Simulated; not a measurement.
**BP (F-43m): H_i (bond centre, by P), q = 0**

Wanted: the geometry of H_i (bond centre, by P) at charge 0 in BP (F-43m), and the states that it brings. We take a cell of 54 host atoms with 1 H put in.

Main program and level: unnamed code; plane-wave PAW DFT, r2SCAN; relaxation and single points of a defect supercell.

## (1) The structure

The cell holds 55 atoms: 27 B, 27 P and 1 H. Cell: a = 9.623 Å, b = 9.623 Å, c = 9.623 Å, α = 60.0°, β = 60.0°, γ = 60.0°. It derives from BP (space group F-43m). Nearest the centre at fractional (0.292, 0.625, 0.625): H55 at 0.00 Å, B35 at 0.98 Å, P10 at 0.98 Å, P28 at 2.47 Å, P16 at 2.47 Å, P12 at 2.47 Å, B29 at 2.47 Å, B33 at 2.47 Å.

Coordinates:

```xyz
55
Lattice="0.0000 6.8048 6.8048 6.8048 0.0000 6.8048 6.8048 6.8048 0.0000" Properties=species:S:1:pos:R:3 pbc="T T T"
B     0.0000    0.0000    0.0000
P     3.4024    3.4024    3.4024
B     2.2683    2.2683    0.0000
P     5.6707    5.6707    3.4024
B     4.5365    4.5365    0.0000
P     7.9389    7.9389    3.4024
B     2.2683    0.0000    2.2683
P     5.6707    3.4024    5.6707
B     4.5365    2.2683    2.2683
P     7.9389    5.6707    5.6707
B     6.8048    4.5365    2.2683
P    10.2072    7.9389    5.6707
B     4.5365    0.0000    4.5365
P     7.9389    3.4024    7.9389
B     6.8048    2.2683    4.5365
P    10.2072    5.6707    7.9389
B     9.0731    4.5365    4.5365
P    12.4755    7.9389    7.9389
B     0.0000    2.2683    2.2683
P     3.4024    5.6707    5.6707
B     2.2683    4.5365    2.2683
P     5.6707    7.9389    5.6707
B     4.5365    6.8048    2.2683
P     7.9389   10.2072    5.6707
B     2.2683    2.2683    4.5365
P     5.6707    5.6707    7.9389
B     4.5365    4.5365    4.5365
P     7.9389    7.9389    7.9389
B     6.8048    6.8048    4.5365
P    10.2072   10.2072    7.9389
B     4.5365    2.2683    6.8048
P     7.9389    5.6707   10.2072
B     6.8048    4.5365    6.8048
P    10.2072    7.9389   10.2072
B     9.0731    6.8048    6.8048
P    12.4755   10.2072   10.2072
B     0.0000    4.5365    4.5365
P     3.4024    7.9389    7.9389
B     2.2683    6.8048    4.5365
P     5.6707   10.2072    7.9389
B     4.5365    9.0731    4.5365
P     7.9389   12.4755    7.9389
B     2.2683    4.5365    6.8048
P     5.6707    7.9389   10.2072
B     4.5365    6.8048    6.8048
P     7.9389   10.2072   10.2072
B     6.8048    9.0731    6.8048
P    10.2072   12.4755   10.2072
B     4.5365    4.5365    9.0731
P     7.9389    7.9389   12.4755
B     6.8048    6.8048    9.0731
P    10.2072   10.2072   12.4755
B     9.0731    9.0731    9.0731
P    12.4755   12.4755   12.4755
H     8.5060    6.2377    6.2377
```

The host's dielectric constants go in as inputs: 9.31 for the electrons alone, 9.42 with the ions, computed on the host (DFPT, PBEsol, on the r2SCAN cell), and a cell off the functional's own equilibrium shifts the ionic part.

The cell's shortest repeat is 9.6 Å.

Spin is on, and the cell's moment is fixed at 1 μB.

## (2) Relaxation, r2SCAN

Each atom starts 0.05 Å or so off its site in a random direction: a symmetric start keeps its symmetry, and would miss off-centre moves and Jahn–Teller distortions. Forces are taken on a 2×2×2 shifted mesh. The electron count is odd, so at least one spin is unpaired; this run locks the moment at 1 μB.

Contents of q0_M1.relax/input.yaml:

```yaml
crystal:
  lattice:
    - [0.0, 2.26826757, 2.26826757]
    - [2.26826757, 0.0, 2.26826757]
    - [2.26826757, 2.26826757, 0.0]
  atoms:
    - { symbol: B, position: [0.0, 0.0, 0.0] }
    - { symbol: P, position: [0.75, 0.75, 0.75] }
  supercell: [3, 3, 3]
  defects: [{ interstitial: { symbol: H, position: [0.291667, 0.625, 0.625] } }]
basis:
  ecutwfc: 500
  xc_grid: 2
hamiltonian:
  xc: r2scan
kpoints:
  mp_grid: { grid: [2, 2, 2], shift: [0.5, 0.5, 0.5] }
magnetization:
  spin_polarized: true
  initial_magnetization: 1
  spin_locking: { lock_magnetization: hard }
scf:
  occupations: { method: fixed }
  max_iter: 60
output:
  forces: true
  charged_corrections: { epsilon: 9.31, static_epsilon: 9.42 }
relax:
  f_tol: 0.02
  max_steps: 80
  random_displacement: { amplitude: 0.05, seed: 5828 }
checkpoint:
  write: "../q0_M1.relax.run"
  compress: false
  write_wavefunctions: true
  write_every: 100000
```

Run with:

```sh
dft run input.yaml --threads 4 --pin off --max-ram 7536MiB --backend cpu --events-out ev --progress --plain --runs-dir out
```

Numbers of over 12 decimals in the logs are rounded to 6 here.

What it wrote:

```text
[... repeated set-up lines and file paths are left out, and long positions are rounded to six places ...]
Warning: This run holds its total moment fixed (magnetization.spin_locking.lock_magnetization: hard) and mixes its density by anderson or broyden (scf.mixing.algorithm, typed or taken by auto). [...]
Engine: dft, aarch64-unknown-linux-gnu
Pseudopotentials: kind: paw
Pseudopotential: B, paw, valence charge 3, recommended cutoff 500 eV (meta_gga), B.paw
Pseudopotential: P, paw, valence charge 5, recommended cutoff 500 eV (meta_gga), P.paw
Pseudopotential: H, paw, valence charge 1, recommended cutoff 500 eV (meta_gga), H.paw
Functional definition: r2SCAN
  parameter k0 = 0.174
  parameter k1 = 0.065
  parameter a1 = 4.9479
  exchange = r2scan_x(k0 = k0, k1 = k1, a1 = a1)
  correlation = r2scan_c
Crystal: 55 atoms, lattice volume = 630.197 Å³
Basis set: ecut = 500 eV, 16049 PW (Γ), exchange–correlation on 144×144×144 points (8 copies of the dense FFT grid, shifted against one another)
Bands: 164, of which v1, the nominal top of the filled ones, is band 109 counted from 1 (108 counted from 0)
Symmetry: 1 space group operations
k-points: 4 of 8 (time reversal used)
Non-local potential: B, projectors of the file, l = 0: 2, l = 1: 2, l = 2: 1
Non-local potential: P, projectors of the file, l = 0: 2, l = 1: 2, l = 2: 2
Non-local potential: H, projectors of the file, l = 0: 2, l = 1: 1
PAW form: soft (Blöchl's): semilocal exchange-correlation on the pseudo side does not see the compensation charge
PAW frozen core: B, regenerated for the run's functional (the file was generated under x = pbe(κ = 0.804, μ = 0.219515), c = pbe(β = 0.066725))
PAW frozen core: P, regenerated for the run's functional (the file was generated under x = pbe(κ = 0.804, μ = 0.219515), c = pbe(β = 0.066725))
PAW one-centre angular grid: B, 302 points (default); XC on 160 Gauss nodes
PAW one-centre angular grid: P, 302 points (default); XC on 160 Gauss nodes
PAW one-centre angular grid: H, 302 points (default); XC on 160 Gauss nodes
Initial density: superposition of atomic densities (chi_scale 0.1, normalization cell)
Starting moments: Σ|m| = 1 μB on 55 of 55 sites
Initial wavefunctions: pseudopotential atomic-orbital guess
Functional: x = r2scan, c = r2scan; τ floored in thin density (d = 2e-4 eV/Å³)
SCF iter   1: F=—  HF=-24765.079044 eV  |F-HF|=—  |Δ(HF+E_count)|=         —  Δρ=4.49e-2 (↑4.43e-2 ↓4.49e-2)  dr2=5.03e1  dr2_τ=1.45e0  dr2_m=2.03e-3  M=1.000 μB ∫|m|=1.000 μB  β_m=1.20  ethr=3.10e-3  ⟨swp⟩=6.0  Hψ=4644  notcnv=0  defer=410
preconditioner: auto → Resta (q_TF=auto, 2.284 Å⁻¹)  ε∞=4.5  [insulator: Δε(μ)=0.038 eV  Ē_g=11.646 eV  n_scr=136 (ndim 8)  ℏωp=21.7 eV  f_vac=0.000  ε∞_Penn≈4.5]
spin=Collinear: Resta preconditioning applied to the charge; magnetization (m = ρ↑ − ρ↓) channel mixes plain (no charge-response kernel on spin).
SCF iter   2: F=—  HF=-24757.857376 eV  |F-HF|=—  |Δ(HF+E_count)|=    7.22e0  Δρ=3.09e-2 (↑3.09e-2 ↓3.09e-2)  dr2=2.28e1  dr2_τ=5.59e-2  dr2_m=8.43e-5  M=1.000 μB ∫|m|=1.008 μB  β_m=1.20  ethr=3.10e-3  ⟨swp⟩=2.0  Hψ=2245  notcnv=0  defer=408  κ⁻¹=1.0e0(r=1)
SCF iter   3: F=—  HF=-24754.161279 eV  |F-HF|=—  |Δ(HF+E_count)|=    3.70e0  Δρ=1.04e-2 (↑1.04e-2 ↓1.04e-2)  dr2=2.39e0  dr2_τ=1.05e-2  dr2_m=3.97e-5  M=1.000 μB ∫|m|=1.027 μB  β_m=1.20  ethr=3.10e-3  ⟨swp⟩=2.8  Hψ=1869  notcnv=0  defer=420  κ⁻¹=5.4e-2(r=2)
SCF iter   4: F=—  HF=-24754.088900 eV  |F-HF|=—  |Δ(HF+E_count)|=   7.24e-2  Δρ=5.15e-3 (↑5.15e-3 ↓5.10e-3)  dr2=6.76e-1  dr2_τ=1.78e-3  dr2_m=1.71e-5  M=1.000 μB ∫|m|=1.019 μB  β_m=1.20  ethr=1.10e-3  ⟨swp⟩=2.5  Hψ=1605  notcnv=0  defer=424  κ⁻¹=6.8e-3(r=3)
SCF iter   5: F=—  HF=-24754.057023 eV  |F-HF|=—  |Δ(HF+E_count)|=   3.19e-2  Δρ=1.17e-3 (↑1.17e-3 ↓9.84e-4)  dr2=1.55e-2  dr2_τ=6.83e-4  dr2_m=1.15e-4  M=1.000 μB ∫|m|=1.015 μB  β_m=1.20  ethr=3.12e-4  ⟨swp⟩=2.0  Hψ=1815  notcnv=0  defer=427  κ⁻¹=5.6e-5(r=4)
SCF iter   6: F=—  HF=-24754.058795 eV  |F-HF|=—  |Δ(HF+E_count)|=   1.77e-3  Δρ=6.60e-4 (↑5.51e-4 ↓6.60e-4)  dr2=5.09e-3  dr2_τ=1.14e-4  dr2_m=7.25e-5  M=1.000 μB ∫|m|=1.029 μB  β_m=1.20  ethr=7.13e-6  ⟨swp⟩=3.5  Hψ=1967  notcnv=0  defer=428  κ⁻¹=3.9e-5(r=5)
SCF iter   7: F=—  HF=-24754.061104 eV  |F-HF|=—  |Δ(HF+E_count)|=   2.31e-3  Δρ=1.94e-4 (↑1.52e-4 ↓1.94e-4)  dr2=4.59e-4  dr2_τ=6.56e-6  dr2_m=1.11e-5  M=1.000 μB ∫|m|=1.027 μB  β_m=1.20  ethr=2.35e-6  ⟨swp⟩=2.0  Hψ=2196  notcnv=0  defer=428  κ⁻¹=1.4e-5(r=6)
SCF iter   8: F=—  HF=-24754.061360 eV  |F-HF|=—  |Δ(HF+E_count)|=   2.56e-4  Δρ=8.77e-5 (↑8.77e-5 ↓8.10e-5)  dr2=1.11e-4  dr2_τ=1.47e-6  dr2_m=7.49e-7  M=1.000 μB ∫|m|=1.022 μB  β_m=1.20  ethr=2.12e-7  ⟨swp⟩=2.5  Hψ=1788  notcnv=0  defer=428  κ⁻¹=3.8e-6(r=7)
SCF iter   9: F=—  HF=-24754.061386 eV  |F-HF|=—  |Δ(HF+E_count)|=   2.57e-5  Δρ=2.94e-5 (↑2.94e-5 ↓2.61e-5)  dr2=8.15e-6  dr2_τ=2.76e-7  dr2_m=6.41e-7  M=1.000 μB ∫|m|=1.021 μB  β_m=1.20  ethr=4.61e-9  ⟨swp⟩=3.1  Hψ=4031  notcnv=0  κ⁻¹=5.3e-7(r=8)
SCF iter  10: F=—  HF=-24754.061384 eV  |F-HF|=—  |Δ(HF+E_count)|=   1.66e-6  Δρ=1.27e-5 (↑1.26e-5 ↓1.27e-5)  dr2=2.00e-6  dr2_τ=1.00e-7  dr2_m=2.46e-8  M=1.000 μB ∫|m|=1.022 μB  β_m=1.20  ethr=3.75e-9  ⟨swp⟩=3.5  Hψ=3516  notcnv=0  κ⁻¹=8.6e-8(r=8)
SCF iter  11: F=-24754.061383 eV  HF=-24754.061383 eV  |F-HF|=7.55e-8  |Δ(HF+E_count)|=   1.80e-6  Δρ=3.91e-6 (↑3.91e-6 ↓3.86e-6)  dr2=1.64e-7  dr2_τ=1.15e-8  dr2_m=1.06e-8  M=1.000 μB ∫|m|=1.022 μB  ethr=9.22e-10  ⟨swp⟩=3.0  Hψ=3080  notcnv=0
SCF 1 converged in 11 iterations: F = -24754.061383 eV  dr2 = 1.64e-7
  greatest PAW one-centre occupation: 0.788 electrons in one spin orbital (limit 2), on the P atom at site 9 (counted from 0), in its partial waves of l = 0
relax step   1: F+E_penalty+E_count = -24754.06138261 eV  Δ(F+E_penalty+E_count) = +0.000e0 eV  max|allowed force component| = 2.227e1 eV/Å  Δτ_max = 0.0000 Å  (11 SCF iters, dr2 threshold 1.00e-5 eV, accepted)
[... the SCF cycles and remarks between the steps are left out from here to the last step ...]
relax step   2: F+E_penalty+E_count = -24760.31580183 eV  Δ(F+E_penalty+E_count) = -6.254e0 eV  max|allowed force component| = 8.925e0 eV/Å  Δτ_max = 0.1337 Å  (8 SCF iters, dr2 threshold 1.00e-4 eV, accepted)
relax step   3: F+E_penalty+E_count = -24762.88783824 eV  Δ(F+E_penalty+E_count) = -2.572e0 eV  max|allowed force component| = 3.943e0 eV/Å  Δτ_max = 0.1962 Å  (9 SCF iters, dr2 threshold 1.00e-4 eV, accepted)
relax step   4: F+E_penalty+E_count = -24763.55533611 eV  Δ(F+E_penalty+E_count) = -6.675e-1 eV  max|allowed force component| = 1.134e0 eV/Å  Δτ_max = 0.1971 Å  (7 SCF iters, dr2 threshold 1.00e-4 eV, accepted)
relax step   5: F+E_penalty+E_count = -24763.66954597 eV  Δ(F+E_penalty+E_count) = -1.142e-1 eV  max|allowed force component| = 5.387e-1 eV/Å  Δτ_max = 0.1392 Å  (7 SCF iters, dr2 threshold 1.00e-4 eV, accepted)
relax step   6: F+E_penalty+E_count = -24763.71595894 eV  Δ(F+E_penalty+E_count) = -4.641e-2 eV  max|allowed force component| = 2.261e-1 eV/Å  Δτ_max = 0.0628 Å  (7 SCF iters, dr2 threshold 2.40e-5 eV, accepted)
relax step   7: F+E_penalty+E_count = -24763.72265819 eV  Δ(F+E_penalty+E_count) = -6.699e-3 eV  max|allowed force component| = 9.283e-2 eV/Å  Δτ_max = 0.0260 Å  (7 SCF iters, dr2 threshold 9.00e-6 eV, accepted)
relax step   8: F+E_penalty+E_count = -24763.72368065 eV  Δ(F+E_penalty+E_count) = -1.022e-3 eV  max|allowed force component| = 5.806e-3 eV/Å  Δτ_max = 0.0062 Å  (6 SCF iters, dr2 threshold 1.45e-6 eV, accepted)
iter 1 solved again at ethr=6.69e-11 eV; its pass at ethr=3.10e-3 eV (dr2=1.45e-7 eV) is discarded
SCF iter   1: F=—  HF=-24763.723681 eV  |F-HF|=—  |Δ(HF+E_count)|=         —  Δρ=2.55e-6 (↑2.54e-6 ↓2.55e-6)  dr2=1.45e-7  dr2_τ=6.82e-10  dr2_m=2.80e-9  M=1.000 μB ∫|m|=1.157 μB  β_m=1.20  ethr=6.69e-11  ⟨swp⟩=1.0  Hψ=3088  notcnv=0  defer=426
SCF iter   2: F=-24763.723681 eV  HF=-24763.723681 eV  |F-HF|=1.16e-8  |Δ(HF+E_count)|=   2.02e-8  Δρ=1.86e-6 (↑1.84e-6 ↓1.86e-6)  dr2=8.07e-8  dr2_τ=2.95e-10  dr2_m=2.11e-10  M=1.000 μB ∫|m|=1.157 μB  ethr=4.61e-11  ⟨swp⟩=2.1  Hψ=3418  notcnv=0
SCF 9 converged in 2 iterations: F = -24763.723681 eV  dr2 = 8.07e-8
relax step   9: F+E_penalty+E_count = -24763.72368066 eV  Δ(F+E_penalty+E_count) = -1.684e-8 eV  max|allowed force component| = 5.792e-3 eV/Å  Δτ_max = 0.0000 Å  (2 SCF iters, accepted)
NSCF: frozen V_eff on 4 k-points
the band table was solved once a step of the walk had ended and its energy, with any forces and stress, was formed, with the checks that follow a solve (7637 applications of the Hamiltonian). They found nothing against the state; [...]
iter 1 solved again at ethr=3.71e-11 eV; its pass at ethr=3.10e-3 eV (dr2=8.06e-8 eV) is discarded
SCF iter   1: F=—  HF=-24763.723681 eV  |F-HF|=—  |Δ(HF+E_count)|=         —  Δρ=1.86e-6 (↑1.84e-6 ↓1.86e-6)  dr2=8.06e-8  dr2_τ=2.95e-10  dr2_m=2.16e-10  M=1.000 μB ∫|m|=1.157 μB  β_m=1.20  ethr=3.71e-11  ⟨swp⟩=1.0  Hψ=3656  notcnv=0
SCF iter   2: F=-24763.723681 eV  HF=-24763.723681 eV  |F-HF|=9.41e-9  |Δ(HF+E_count)|=   8.37e-9  Δρ=1.41e-6 (↑1.39e-6 ↓1.41e-6)  dr2=4.66e-8  dr2_τ=1.69e-10  dr2_m=2.74e-11  M=1.000 μB ∫|m|=1.157 μB  ethr=3.71e-11  ⟨swp⟩=3.0  Hψ=2595  notcnv=0
SCF 10 converged in 2 iterations: F = -24763.723681 eV  dr2 = 4.66e-8
NSCF: frozen V_eff on 4 k-points
the band table was solved once a step of the walk had ended and its energy, with any forces and stress, was formed, with the checks that follow a solve (4805 applications of the Hamiltonian). They found nothing against the state; [...]
SCF converged after 2 iterations
Stability not checked: this state was not tested for a lower state beside it, because the mixer in use, unlike msr1, does not test its closes by its own steps (another_mixer; see scf.mixing.algorithm and scf.lower_state_search)
Magnetization: 1.0000 μB (109.0000 up, 108.0000 down)
Absolute magnetization: 1.1595 μB (∫|ρ↑−ρ↓|, with the PAW one-centre terms)
Spin contamination: 0.0069 ħ² per cell (⟨S²⟩ above its minimum at these occupations)
Per-site moments (μB) at R_I (Å): [(0.000576495, 0.809393), (0.000106129, 0.810311), (0.00199798, 0.809548), [... 52 left out ...]
Free energy (F): -24763.723681 eV
Harris-Foulkes:  -24763.723681 eV  (|F-HF|=9.41e-9)
Internal energy: -24763.723681 eV  (E = F + TS)
E sigma→0 (E₀):  -24763.723681 eV
Fermi energy:    10.087040 (↑ 10.087040, ↓ 8.988492) eV
--- Per-component energies (eV) ---
  E_band       = 518.904806
  E_kinetic    = 3307.305311
  E_local      = -1833.241625  (includes V_loc(G=0)·N_el)
  E_nonlocal   = 1196.196792
  E_hartree    = 470.383618
  E_xc         = -2472.750886
  E_vxc        = -2938.425992  (∫ρ·V_xc dr)
  E_paw        = -17708.701780  (= ΣΔE_a)
  E_vpaw       = -288.017392  (= ΣTr[D̂ρ^β])
  E_aug_tail   = -0.000527  (compensation charges beyond the density's cutoff)
  E_vtau       = 134.320677  (kinetic-family band-sum trace: ∫τ·v_τ [+ j·A + Jᵃ·Aᵃ] dr)
  E_ewald      = -7719.963910
  E_core_change = -2.950674  (= ΣΔE_core)
  E_smearing   = -0.000000  (= −TS)
  E_closure    = 0.000000  (closes the sum)
  Σ components = -24763.723681   (vs F -24763.723681, Δ=0.00e0)
--- Forces (eV/Å), atoms counted from 1 ---
  atom   1  B     -0.00161364    -0.00033463    -0.00087192
  atom   2  P     -0.00101652     0.00077836     0.00100463
  [... 7 atoms left out ...]
  atom  10  P     -0.00273380    -0.00029604    -0.00077123
  [... 1 atom left out ...]
  atom  12  P     -0.00041193     0.00164492    -0.00256345
  [... 3 atoms left out ...]
  atom  16  P     -0.00015021    -0.00171651     0.00149816
  atom  17  B     -0.00067882     0.00099275     0.00114431
  [... 10 atoms left out ...]
  atom  28  P     -0.00349995     0.00008094    -0.00157572
  atom  29  B      0.00206915     0.00060774     0.00001266
  [... 3 atoms left out ...]
  atom  33  B      0.00197413    -0.00024221     0.00021148
  [... 1 atom left out ...]
  atom  35  B      0.00190917    -0.00002738     0.00086499
  [... 15 atoms left out ...]
  atom  51  B     -0.00030766     0.00104390     0.00110871
  [... 3 atoms left out ...]
  atom  55  H     -0.00366520    -0.00155221    -0.00289732
  max |Σ_I F_I| component: 1.95e-3 eV/Å
--- Band table (eV; the first three rows and the last of 8) ---
  k-point 0 ↑: bands = ["-6.9810", "-5.9595", "-5.4210", "-5.2428", [... 156 left out ...] "15.7917", "15.7918", "16.4721", "16.8385"]
  k-point 1 ↑: bands = ["-6.6452", "-6.2850", "-5.9462", "-5.6286", [... 156 left out ...] "15.7372", "15.8140", "15.8522", "15.8908"]
  [... further k-points left out ...]
--- Relaxed structure (9 steps of the walk, 9 accepted, 0 SCFs on fresh bases) ---
  F+E_penalty+E_count = -24763.72368066 eV   max|allowed force component| = 5.792e-3 eV/Å
  atoms:
    - { symbol: B, position: [0.000147, 0.000501, 0.000108] }
    - { symbol: P, position: [0.250053, 0.249856, 0.249455] }
    [... 7 atoms left out ...]
    - { symbol: P, position: [0.229268, 0.562988, 0.562596] }
    [... 1 atom left out ...]
    - { symbol: P, position: [0.250886, 0.584614, 0.920928] }
    [... 3 atoms left out ...]
    - { symbol: P, position: [0.250887, 0.921355, 0.584221] }
    - { symbol: B, position: [-0.007248, 0.667352, 0.666964] }
    [... 10 atoms left out ...]
    - { symbol: P, position: [0.587612, 0.584618, 0.584203] }
    - { symbol: B, position: [0.333657, 0.326479, 0.666955] }
    [... 3 atoms left out ...]
    - { symbol: B, position: [0.333651, 0.667344, 0.326079] }
    [... 1 atom left out ...]
    - { symbol: B, position: [0.347095, 0.680828, 0.680410] }
    [... 15 atoms left out ...]
    - { symbol: B, position: [0.665619, 0.667568, 0.334154] }
    [... 3 atoms left out ...]
    - { symbol: H, position: [0.295093, 0.629152, 0.628494] }
```

It took 9.1 min on 4 threads of Arm Neoverse V1, shared host; peak memory 3.6 GiB.

Relaxation path:

```csv
step,energy less that of the first step (eV),largest force component (eV/Å)
1,0.0000,22.2698
2,-6.2544,8.9250
3,-8.8265,3.9429
4,-9.4940,1.1336
5,-9.6082,0.5387
6,-9.6546,0.2261
7,-9.6613,0.0928
8,-9.6623,0.0058
9,-9.6623,0.0058
```

The atoms that moved most (Å, from the sites as typed, ahead of the random displacement, the mean shift of all atoms taken out):

```csv
atom,dx,dy,dz,length
P10,-0.281,-0.281,-0.281,0.487
B35,0.188,0.188,0.188,0.326
H55,0.051,0.048,0.050,0.086
B17,0.005,-0.046,-0.046,0.065
B33,-0.046,-0.046,0.005,0.065
B29,-0.046,0.005,-0.046,0.065
P16,0.037,0.013,0.036,0.053
P28,0.013,0.036,0.036,0.053
```

The largest force component ends at 0.0058 eV/Å, within the tolerance of 0.02 eV/Å. The energy fell by 9.66 eV, counted from the randomly displaced start.

Neighbours of H55 at the end:

```csv
atom,distance (Å)
B35,1.223
P10,1.555
P16,2.461
P12,2.462
P28,2.463
B17,2.594
B33,2.594
B29,2.596
```

Among the bonds that opened: P10–B35 1.96 to 2.78 Å.

(Part 1 of 2 ends here.)

[Logs are printed without paths, hosts, clocks, repeated set-up lines and the standing remarks that a program may print on its own settings, such as how far it seeks lower states.]

[Hosts, paths, dates, database ids (printed as entryN), source tags and the programs' standing remarks are cut or masked in the printed files.]

[A defect's name tells the site on which it was built; relaxed atoms can leave that site.]

[For some hosts the program warned that the k-mesh of the response run may be too coarse for force constants and the static dielectric constant; such warnings are not shown here.]
